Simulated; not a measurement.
```xyz
6
Lattice="0.000 3.552 3.552 3.552 0.000 3.552 3.552 3.552 0.000" Properties=species:S:1:pos:R:3 pbc="T T T" subject="YbInCu4 (F-43m): electron–phonon coupling and resistivity" method="DFT PBEsol, scalar-relativistic, plane waves, PAW; PAW set soft_1" program="unnamed code" settings_of_one_run="cutoff 420 eV, 6×6×6 k-mesh, Methfessel-Paxton occupations, smearing width 0.2 eV, 12×12×12 scattering mesh, 2×2×2 q-mesh, PAW set soft 1" cost="7 runs, 18 min in all on 8 threads of Arm Neoverse V1, shared host (the runs of this entry)" notes="The resistivity is not converged: the component that moves most changes by 45 % between the two finest meshes at 300 K. In the run quoted no mode is imaginary at the wavevectors of the 2×2×2 mesh; wavevectors off that mesh are interpolated. Only scattering by harmonic phonons counts; impurities, grain boundaries and thermal expansion are left out. The 4f states of Yb are treated as bands, without U; where they hold local moments or sit near the Fermi level, these numbers describe another metal than the real one." run="PBEsol, q 2×2×2, k 6×6×6, scattering 12×12×12 (scattering mesh 12×12×12)" coupling_constant_lambda="0.146" log_mean_phonon_energy_omega_log="13.3 meV" states_at_the_fermi_level="2.08 states/eV/spin/cell" resistivity_at_300_k="14.6 μΩ cm" drude_plasma_energy="3.67 eV" resistivity_times_mean_free_path="13.9 × 10⁻¹⁶ Ω m²" hall_coefficient_at_300_k="-37 × 10⁻¹¹ m³/C" change_between_its_two_finest_scattering_meshes="λ 40 %, resistivity at 300 K 45 %" time_of_that_run="7.8 min"
Yb    1.776    1.776    1.776
In    0.000    0.000    0.000
Cu    4.444    4.444    4.444
Cu    4.444    2.661    2.661
Cu    2.661    2.661    4.444
Cu    2.661    4.444    2.661
```

[Logs are printed without paths, hosts, clocks, repeated set-up lines and the standing remarks that a program may print on its own settings, such as how far it seeks lower states.]

[Hosts, paths, dates, database ids (printed as entryN), source tags and the programs' standing remarks are cut or masked in the printed files.]
